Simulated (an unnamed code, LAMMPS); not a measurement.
**A ladder of settings on Li+ BF4- in ethylene carbonate and dimethyl sulfoxide and propylene carbonate at 380 K (188 atoms)**

Aim: see how far forces, energy, pressure and gap of Li+ BF4- in ethylene carbonate and dimethyl sulfoxide and propylene carbonate at 380 K (188 atoms) move when the settings change, and what each change costs. A setting counts as converged where the r.m.s. difference of forces stays under 1 % of the r.m.s. force.

Method: Kohn-Sham DFT, PBE+D3(BJ), PAW (set soft_2), plane waves, in the unnamed code.

### 1. Starting point

The cell holds 188 atoms: 44 C, 34 O, 76 H, 4 S, 5 B, 20 F and 5 Li. Its edges and angles: a = 13.287 Å, b = 13.287 Å, c = 13.287 Å, α = 90.0°, β = 90.0°, γ = 90.0°. 4 ethylene carbonate, 4 dimethyl sulfoxide, 6 propylene carbonate, 5 Li+, 5 BF4- placed at random, at 1.24 g/cm³; overlaps pushed apart, then 10 ps at 550 K with stiff harmonic cages for PF6 and BF4 with UFF radii; Joung-Cheatham ions (J. Phys. Chem. B 112, 9020 (2008)); MMFF94 bonds, angles, torsions, charges and radii (Halgren, J. Comput. Chem. 17, 490 (1996)) in harmonic and 12-6 forms; charges of ions scaled by 0.8. Snapshot after 30 ps at 380 K and fixed volume.

Limits known from the start: The network of contacts between molecules at the start is that of the classical potential that made the cell, and needn't be the one that DFT or experiment would give. The density was typed from a rule of thumb and may lie off the real one at this temperature. Only the Γ point is sampled in the main run, in a cell whose shortest periodic width is 13 Å.

### 2. The classical run that made the cell

A classical potential makes the cell.

This step: classical MD, stiff harmonic cages for PF6 and BF4 with UFF radii; Joung-Cheatham ions (J. Phys. Chem. B 112, 9020 (2008)); MMFF94 bonds, angles, torsions, charges and radii (Halgren, J. Comput. Chem. 17, 490 (1996)) in harmonic and 12-6 forms; charges of ions scaled by 0.8 (LAMMPS 22 Jul 2025 - Update 4).

The input, in.lmp:

```
# Li+ BF4- in ethylene carbonate and dimethyl sulfoxide and propylene carbonate
units real
atom_style full
boundary p p p
bond_style harmonic
angle_style harmonic
dihedral_style opls
improper_style harmonic
special_bonds lj 0 0 0.5 coul 0 0 0.75
read_data data.lmp
neigh_modify delay 0 every 1 check yes one 4000
comm_modify cutoff 12.0
timestep 0.5
thermo_style custom step time temp pe press density
thermo_modify norm yes
# push overlapping molecules apart
pair_style soft 2.6
pair_coeff * * 0.0
variable a equal ramp(1,60)
fix ad all adapt 1 pair soft a * * v_a
velocity all create 550 706453 mom yes dist gaussian
fix lim all nve/limit 0.03
fix lan all langevin 550 550 50 706454 zero yes
thermo 1000
run 3000 post no
unfix ad
pair_style lj/cut/coul/long 9.0
pair_modify mix arithmetic tail yes
pair_coeff 1 1 0.0678 3.3680   # C
pair_coeff 2 2 0.0763 3.0430   # O
pair_coeff 3 3 0.0678 3.4070   # C
pair_coeff 4 4 0.0763 2.9870   # O
pair_coeff 5 5 0.0216 2.5400   # H
pair_coeff 6 6 0.2681 3.6400   # S
# [... 21 lines left out ...]
compute msd all msd com yes
thermo 7500
fix md all nvt temp 380 380 100
run 30000 post no
print "== T380: mean square displacement over the hold $(c_msd[4]:%.2f) A^2"
unfix md
uncompute msd
write_dump all custom T380.dump id type xs ys zs modify sort id
```

On the command line:

```sh
> lmp -in in.lmp -log none -nocite
```

Numbers of over 12 decimals in the logs are rounded to 6 here.

Log:

```text
LAMMPS (22 Jul 2025 - Update 4)
Reading data file ...
  orthogonal box = (0 0 0) to (13.28698 13.28698 13.28698)
  188 atoms
  orthogonal box = (0 0 0) to (13.28698 13.28698 13.28698)
  204 bonds
  266 angles
  292 dihedrals
  10 impropers
WARNING: Bond/angle/dihedral extent > half of periodic box length
   Step          Time           Temp          PotEng         Press         Density
         0   0              550            0.38424733     5321.6746      1.2359999
      1000   500            460.20929      1.6753251      12635.032      1.2359999
      2000   1000           521.63919      1.6170029      24400.834      1.2359999
      3000   1500           475.48938      1.7768104      15985.342      1.2359999
WARNING: Bond/angle/dihedral extent > half of periodic box length
PPPM initialization ...
  G vector (1/distance) = 0.29753378
  grid = 8 8 8
  estimated relative force accuracy = 2.9097055e-05
WARNING: Bond/angle/dihedral extent > half of periodic box length
   Step          Time           Temp          PotEng         Press         Density
      3000   1500           475.48938     -1.0942784      137.48229      1.2359999
[... 17 lines left out ...]
WARNING: Bond/angle/dihedral extent > half of periodic box length
   Step          Time           Temp          PotEng         Press         Density
      2000   1000           518.82337     -3.668718       3291.2101      1.2359999
[... 5 lines left out ...]
WARNING: Bond/angle/dihedral extent > half of periodic box length
WARNING: Bond/angle/dihedral extent > half of periodic box length
   Step          Time           Temp          PotEng         Press         Density
[... 4 lines left out ...]
WARNING: Bond/angle/dihedral extent > half of periodic box length
WARNING: Bond/angle/dihedral extent > half of periodic box length
   Step          Time           Temp          PotEng         Press         Density
[... 2 lines left out ...]
     30000   29000          375.16209     -4.3423764      1271.0255      1.2359999
     37500   36500          379.32491     -4.3405958      1747.058       1.2359999
     45000   44000          414.48341     -4.2078249      1993.329       1.2359999
     47000   46000          387.07414     -4.3107955      6942.7189      1.2359999
WARNING: Bond/angle/dihedral extent > half of periodic box length
== T380: mean square displacement over the hold 12.01 A^2
```

The input also reads data.lmp (atoms, bonds and types; not printed here).

### 3. Plane-wave single point

The first run fixes the reference, at a cutoff of 420 eV.

The input, input.yaml:

```yaml
crystal:
  lattice:
    - [13.28698, 0.0, 0.0]
    - [0.0, 13.28698, 0.0]
    - [0.0, 0.0, 13.28698]
  atoms:
    - { symbol: C, position: [0.89774, 0.70046, 0.48799] }
    - { symbol: C, position: [0.83808, 0.62729, 0.4155] }
    - { symbol: C, position: [0.89812, 0.54383, 0.37445] }
    - { symbol: O, position: [0.93221, 0.58797, 0.28881] }
    - { symbol: C, position: [0.86031, 0.65825, 0.25549] }
    - { symbol: O, position: [0.8433, 0.69188, 0.17414] }
    - { symbol: O, position: [0.80154, 0.68636, 0.33607] }
    - { symbol: H, position: [0.85321, 0.76391, 0.50022] }
    - { symbol: H, position: [0.91199, 0.67048, 0.56241] }
    - { symbol: H, position: [0.96483, 0.72732, 0.44697] }
    - { symbol: H, position: [0.77653, 0.58987, 0.45632] }
    - { symbol: H, position: [0.95528, 0.5219, 0.42377] }
    - { symbol: H, position: [0.84743, 0.48204, 0.36123] }
    - { symbol: C, position: [0.57466, 0.93109, 0.75921] }
    - { symbol: C, position: [0.67452, 0.87339, 0.7714] }
    - { symbol: C, position: [0.66247, 0.76983, 0.81108] }
    - { symbol: O, position: [0.67205, 0.77973, 0.914] }
    - { symbol: C, position: [0.75139, 0.85242, 0.92087] }
    - { symbol: O, position: [0.80186, 0.86552, 0.99482] }
    - { symbol: O, position: [0.74265, 0.91469, 0.84185] }
    - { symbol: H, position: [0.53614, 0.9376, 0.83372] }
    - { symbol: H, position: [0.58241, 0.01082, 0.7343] }
    - { symbol: H, position: [0.52469, 0.89737, 0.69774] }
    - { symbol: H, position: [0.70783, 0.87779, 0.69687] }
    - { symbol: H, position: [0.58329, 0.74802, 0.79751] }
    - { symbol: H, position: [0.71427, 0.71593, 0.77043] }
    - { symbol: C, position: [0.77792, 0.10005, 0.62699] }
    - { symbol: C, position: [0.74172, 0.06125, 0.52559] }
    - { symbol: C, position: [0.68215, 0.14675, 0.47319] }
    - { symbol: O, position: [0.58176, 0.1156, 0.484] }
    - { symbol: C, position: [0.57846, 0.01943, 0.51048] }
    - { symbol: O, position: [0.49975, 0.96944, 0.51683] }
    [... 150 atom lines left out ...]
    - { symbol: F, position: [0.58659, 0.22832, 0.11316] }
    - { symbol: Li, position: [0.0153, 0.07055, 0.3379] }
    - { symbol: Li, position: [0.45001, 0.84981, 0.46916] }
    - { symbol: Li, position: [0.64994, 0.23589, 0.96683] }
    - { symbol: Li, position: [0.10535, 0.28243, 0.39553] }
    - { symbol: Li, position: [0.88732, 0.78335, 0.06512] }
kpoints:
  mp_grid: { grid: [1, 1, 1] }
hamiltonian:
  xc: pbe
  dispersion: d3bj
scf:
  occupations: { method: fixed }
output:
  forces: true
  stress: true
  populations: intrinsic
  dos:
    method: { smearing: { sigma: 0.1 } }
    de: 0.1
    projected: { site_lists: { B: [B], C: [C], F: [F], H: [H], Li: [Li] } }
  eigenvalues: true
  write_density: true
  write_potential: true
  volumetric_format: npy
```

On the command line:

```sh
> dft run input.yaml --threads 8 --pin off --max-ram 15872MiB --backend cpu --events-out ev --progress --plain --runs-dir out
```

Log:

```text
Engine: dft, x86_64-unknown-linux-gnu
Pseudopotentials: kind: paw
Pseudopotential: C, paw, valence charge 4, recommended cutoff 420 eV (normal), C.paw
Pseudopotential: O, paw, valence charge 6, recommended cutoff 420 eV (normal), O.paw
Pseudopotential: H, paw, valence charge 1, recommended cutoff 420 eV (normal), H.paw
Pseudopotential: S, paw, valence charge 6, recommended cutoff 420 eV (normal), S.paw
Pseudopotential: B, paw, valence charge 3, recommended cutoff 420 eV (normal), B.paw
Pseudopotential: F, paw, valence charge 7, recommended cutoff 420 eV (normal), F.paw
Pseudopotential: Li, paw, valence charge 3, recommended cutoff 420 eV (normal), Li.paw
[... 5 lines on functional and potentials left out ...]
Crystal: 188 atoms, lattice volume = 2345.734 Å³
Basis set: ecut = 420 eV, 45817 PW (Γ), exchange–correlation on 180×180×180 points (8 copies of the dense FFT grid, shifted against one another)
Bands: 513, of which v1, the nominal top of the filled ones, is band 325 counted from 1 (324 counted from 0)
Symmetry: 1 space group operations
Space group: P1 (ITA 1), of the structure as read, at distance tolerance 1.3e-4 Å
k-points: 1
[... 15 lines on functional and potentials left out ...]
Initial density: superposition of atomic densities (neutral atoms: chi_scale 0, normalization atom), corrected by the library's trained network
Initial wavefunctions: pseudopotential atomic-orbital guess
Functional: x = pbe(κ = 0.804, μ = 0.219515), c = pbe(β = 0.066725)
SCF iter   1: F=—  HF=-53142.475447 eV  |F-HF|=—  |Δ(HF+E_count)|=         —  Δρ=5.80e-3  dr2=1.03e0  ethr=1.77e-3  ⟨swp⟩=5.0  Hψ=1857  notcnv=0  defer=183
preconditioner: auto → Resta (q_TF=auto, 2.203 Å⁻¹)  ε∞=2.4  [insulator: Δε(μ)=3.896 eV  Ē_g=15.962 eV  n_scr=436 (ndim 8)  ℏωp=18.8 eV  f_vac=0.321  ε∞_Penn≈2.4]
SCF iter   2: F=—  HF=-53142.237179 eV  |F-HF|=—  |Δ(HF+E_count)|=   2.38e-1  Δρ=3.17e-3  dr2=2.32e-1  ethr=1.58e-4  ⟨swp⟩=2.0  Hψ=872  notcnv=0  defer=186
SCF iter   3: F=—  HF=-53142.201340 eV  |F-HF|=—  |Δ(HF+E_count)|=   3.58e-2  Δρ=1.43e-3  dr2=7.62e-2  ethr=3.58e-5  ⟨swp⟩=2.0  Hψ=621  notcnv=0  defer=186
SCF iter   4: F=—  HF=-53142.184703 eV  |F-HF|=—  |Δ(HF+E_count)|=   1.66e-2  Δρ=5.22e-4  dr2=8.81e-3  ethr=1.17e-5  ⟨swp⟩=2.0  Hψ=611  notcnv=0  defer=186
SCF iter   5: F=—  HF=-53142.182741 eV  |F-HF|=—  |Δ(HF+E_count)|=   1.96e-3  Δρ=2.91e-4  dr2=2.07e-3  ethr=1.36e-6  ⟨swp⟩=2.0  Hψ=858  notcnv=0  defer=186
SCF iter   6: F=—  HF=-53142.182296 eV  |F-HF|=—  |Δ(HF+E_count)|=   4.46e-4  Δρ=1.22e-4  dr2=3.37e-4  ethr=3.19e-7  ⟨swp⟩=3.0  Hψ=652  notcnv=0  defer=183
SCF iter   7: F=—  HF=-53142.182229 eV  |F-HF|=—  |Δ(HF+E_count)|=   6.65e-5  Δρ=4.13e-5  dr2=3.71e-5  ethr=5.19e-8  ⟨swp⟩=3.0  Hψ=618  notcnv=0  defer=182
SCF iter   8: F=—  HF=-53142.182876 eV  |F-HF|=—  |Δ(HF+E_count)|=   6.47e-4  Δρ=1.78e-5  dr2=7.10e-6  ethr=5.70e-9  ⟨swp⟩=2.0  Hψ=656  notcnv=0  defer=180
SCF iter   9: F=—  HF=-53142.182875 eV  |F-HF|=—  |Δ(HF+E_count)|=   8.35e-7  Δρ=6.17e-6  dr2=8.66e-7  ethr=1.09e-9  ⟨swp⟩=2.0  Hψ=653  notcnv=0  defer=180
SCF iter  10: F=—  HF=-53142.182875 eV  |F-HF|=—  |Δ(HF+E_count)|=   1.46e-9  Δρ=2.95e-6  dr2=1.95e-7  ethr=1.33e-10  ⟨swp⟩=2.0  Hψ=650  notcnv=0  defer=180
SCF iter  11: F=-53142.182875 eV  HF=-53142.182875 eV  |F-HF|=2.00e-8  |Δ(HF+E_count)|=   2.72e-8  Δρ=1.20e-6  dr2=3.42e-8  ethr=1.54e-11  ⟨swp⟩=23.0  Hψ=5036  notcnv=0
SCF 1 converged in 11 iterations: F = -53142.182875 eV  dr2 = 3.42e-8
  greatest PAW one-centre occupation: 1.000 electrons in one spin orbital (limit 2), on the Li atom at site 183 (counted from 0), in its partial waves of l = 0
WARN: The input density's exchange-correlation potential varies sharply where the density is thin. Do not read a vacuum level from v_tot or v_xc, or from such a field of the output density. On a cell that repeats whose density bears no net charge and no dipole along the vacuum's axis use v_es (v_loc + v_h of the components); [...]
SCF converged after 11 iterations
Free energy (F): -53142.182875 eV
Harris-Foulkes:  -53142.182875 eV  (|F-HF|=2.00e-8)
Internal energy: -53142.182875 eV  (E = F + TS)
E sigma→0 (E₀):  -53142.182875 eV
Fermi energy:    -0.028439 eV
--- Per-component energies (eV) ---
  E_band       = -6274.742727
  E_kinetic    = 15994.978191
  E_local      = -63301.589443  (includes V_loc(G=0)·N_el)
  E_nonlocal   = 4439.467222
  E_hartree    = 24465.526907
  E_xc         = -7488.467930
  E_vxc        = -9330.982378  (∫ρ·V_xc dr)
  E_paw        = -16716.393869  (= ΣΔE_a)
  E_vpaw       = -3007.687288  (= ΣTr[D̂ρ^β])
  E_aug_tail   = 0.021316  (compensation charges beyond the density's cutoff)
  E_ewald      = -10526.656002
  E_disp       = -9.069267  (pairwise vdW)
  E_smearing   = -0.000000  (= −TS)
  E_closure    = 0.000000  (closes the sum)
  Σ components = -53142.182875   (vs F -53142.182875, Δ=0.00e0)
--- Forces (eV/Å), atoms counted from 1 ---
  atom   1  C      0.19992954    -1.40035060    -1.67555039
  atom   2  C     -0.52966429     0.94703333     4.96817214
  atom   3  C     -1.76069976     0.24431801     0.55662196
  atom   4  O      0.70719540     1.47119964    -4.57149433
  atom   5  C     -0.45145602    -0.33563601     2.24245630
  atom   6  O      0.68180926     0.10312223    -1.34813259
  atom   7  O      0.67777758    -0.96881259    -1.47199761
  atom   8  H     -1.21375118     1.45715476     0.15957731
  atom   9  H      0.39014372    -0.55860878     0.18988100
  atom  10  H      0.17847879    -0.26878212     0.35308566
  atom  11  H     -0.35829698     0.75603614     0.06045545
  atom  12  H      1.60021192    -0.54533963     0.88968723
  atom  13  H     -0.12189405    -0.93327134    -0.58564791
  atom  14  C     -0.74947570     0.75063998     0.25442154
[...]
atom 187  Li     0.11837038     0.10302599     0.15827227
  atom 188  Li     0.54820150    -0.74163123     0.37379024
  max |Σ_I F_I| component: 1.43e-4 eV/Å
--- Stress (GPa, compression-positive) ---
        2.870982      -0.665096       0.345888
       -0.665098       2.185000      -0.235948
        0.345891      -0.235950       2.674090
  P = ⅓ Tr σ = 2.5767 GPa (25.767 kbar)
--- Band table (eV) ---
  k-point 0: bands = ["-44.3567", "-44.2142", "-44.0561", "-43.9090", [... 497 levels ...], "10.5788", "10.6448", "10.6533", "10.6838", "10.7026", "10.7178", "10.7655", "10.7902", "10.8257", "10.8703", "10.8929", "10.9085"]
--- intrinsic populations: 188 sites ---
  site symbol       q [e]
     0      C      4.5747
     1      C      3.9498
     2      C      4.1523
[...]
187     Li      2.2036
  spilling = -0.000000 (of n_electrons = 650.000000)
```

Elapsed: 14 s, on 8 threads of Intel Xeon Platinum 8559C (Emerald Rapids), shared host; peak memory 3.6 GiB; 100 s of CPU time.

The program notes that the exchange-correlation potential is rough where the density is thin.

The run gave:

| Quantity | Value |
| --- | --- |
| free energy | -53142.1829 eV |
| free energy per atom | -282.6712 eV/atom |
| SCF cycles | 11 |
| pressure | 2.577 GPa |
| r.m.s. force component | 1.083 eV/Å |
| longest force | 5.973 eV/Å |
| Fermi energy | -0.02844 eV |
| gap (highest filled to lowest empty level) | 3.192 eV |

The r.m.s. force component of 1.1 eV/Å and the pressure of 2.6 GPa set the scale for the differences below.

### 4. Support functions medium

With localised support functions most steps grow linearly with size, though the diagonalisation grows faster unless the density matrix is cut; this run measures error and cost at this size. Besides, the program derives a nominal cutoff of 631 eV for this run, against the reference's 420.

This step: Kohn-Sham DFT, PBE+D3(BJ), PAW (set soft_2), localised support functions (medium) (unnamed code).

input.yaml, the sections that differ from step 3:

```yaml
scf:
  occupations: { method: fixed }
  eigensolver: { kind: { support_functions: { accuracy: medium } } }
  max_iter: 150
output:
  forces: true
  stress: true
  populations: true
  dos:
    method: { smearing: { sigma: 0.1 } }
    de: 0.1
    projected: { site_lists: { B: [B], C: [C], F: [F], H: [H], Li: [Li] } }
  eigenvalues: true
# crystal, kpoints, hamiltonian: as in step 3
```

Log:

```text
Warning: scf.eigensolver.kind.support_functions: disabling space-group detection — the functions' gradient is summed over unrotated k-points, so no spatial operation reduces the k-mesh or symmetrises the density; time reversal is kept, so that k and −k are solved as one point where they differ and the mesh holds both, and exact exchange and, on two spinor components, a DFT+U term hold to it where the run has them: [...]
Warning: basis.ecutwfc = 631 eV, auto-derived: no grid that the accuracy of the support functions lays serves the files at the lower one that their records recommend; a deck with other species or settings can derive another value
settings of this run that can trade accuracy for cost: scf.eigensolver.kind.support_functions [...]
[...]
Crystal: 188 atoms, lattice volume = 2345.734 Å³
Basis set: ecut = 631 eV, 84439 PW (Γ), exchange–correlation on 240×240×240 points (8 copies of the dense FFT grid, shifted against one another)
Bands: 390, of which v1, the nominal top of the filled ones, is band 325 counted from 1 (324 counted from 0)
Symmetry: 1 space group operations
k-points: 1
[...]
SCF iter   1: F=—  HF=-53247.289826 eV  |F-HF|=—  |Δ(HF+E_count)|=         —  Δρ=1.67e-1  dr2=1.37e3  ethr=1.00e-1
[...]
SCF iter  16: F=—  HF=-53143.042105 eV  |F-HF|=—  |Δ(HF+E_count)|=   1.60e-3  Δρ=1.34e-5  dr2=1.13e-5  ethr=4.99e-9  κ⁻¹=2.1e-4(r=7)
SCF iter  17: F=-53143.044858 eV  HF=-53143.044860 eV  |F-HF|=1.89e-6  |Δ(HF+E_count)|=   2.76e-3  Δρ=8.45e-6  dr2=3.10e-6  ethr=1.75e-9
SCF 1 converged in 17 iterations: F = -53143.069976 eV  dr2 = 3.10e-6
[...]
output.dos: on the support functions the solved levels are converged up to 5.844 eV from the Fermi level, so that the curves end at 5.272 eV, below the run's highest bands: a larger scf.n_extra_bands or scf.max_iter (beside forces or a stress its default or more) can extend them
SCF converged after 17 iterations
Stability not checked: this state was not tested for a lower state beside it, because the mixer in use, unlike msr1, does not test its closes by its own steps (another_mixer; see scf.mixing.algorithm and scf.lower_state_search)
Free energy (F): -53143.069976 eV
[...]
Internal energy: -53143.069976 eV  (E = F + TS)
E sigma→0 (E₀):  -53143.069976 eV
Fermi energy:    -0.028920 eV
[...]
Σ components = -53143.069976   (vs F -53143.069976, Δ=0.00e0)
--- Forces (eV/Å), atoms counted from 1 ---
  atom   1  C      0.20468892    -1.39271111    -1.66853557
  atom   2  C     -0.53891571     0.94313710     4.97039200
  atom   3  C     -1.75647042     0.23447142     0.55897456
  atom   4  O      0.70464378     1.47015820    -4.56691065
[...]
atom 188  Li     0.54827893    -0.74298005     0.37373071
  max |Σ_I F_I| component: 2.09e-3 eV/Å
--- Stress (GPa, compression-positive) ---
        2.848437      -0.666679       0.346165
       -0.666682       2.167336      -0.233546
        0.346168      -0.233548       2.648460
  P = ⅓ Tr σ = 2.5547 GPa (25.547 kbar)
--- Band table (eV) ---
[...]
--- Löwdin populations: 188 sites ---
  site symbol       q [e]
     0      C      4.5027
     1      C      3.8942
     2      C      4.0721
[...]
187     Li      2.2023
  spilling = 0.012585 (of n_electrons = 650.000000)
[...]
```

It took 2 min on 8 threads; peak memory 7.3 GiB; 15 min of CPU time.

The program notes that the band table was not solved further than the SCF left it and it switched symmetry off.

Keys that differ from the reference: support_functions.accuracy = "medium" and scf.max_iter = 150.

Forces differ from the reference by 5.5 meV/Å r.m.s., 0.51 % of their size, within a tolerance of 1 %; the energy by -4.7 meV/atom and the pressure by -0.022 GPa. It took 2 min and 17 cycles; the reference's time can't be set against it, since the two runs asked for unlike analyses.

(Part 1 of 4 ends here.)

[Logs are printed without paths, hosts, clocks, repeated set-up lines and the standing remarks that a program may print on its own settings, such as how far it seeks lower states.]

[Hosts, paths, dates, database ids (printed as entryN), source tags and the programs' standing remarks are cut or masked in the printed files.]

[The MMFF94 radii named for the starting cell were scaled by 0.96; in molecules described by MMFF94, hydrogen bound to N, O or S took a small fixed 12-6 site in their place.]
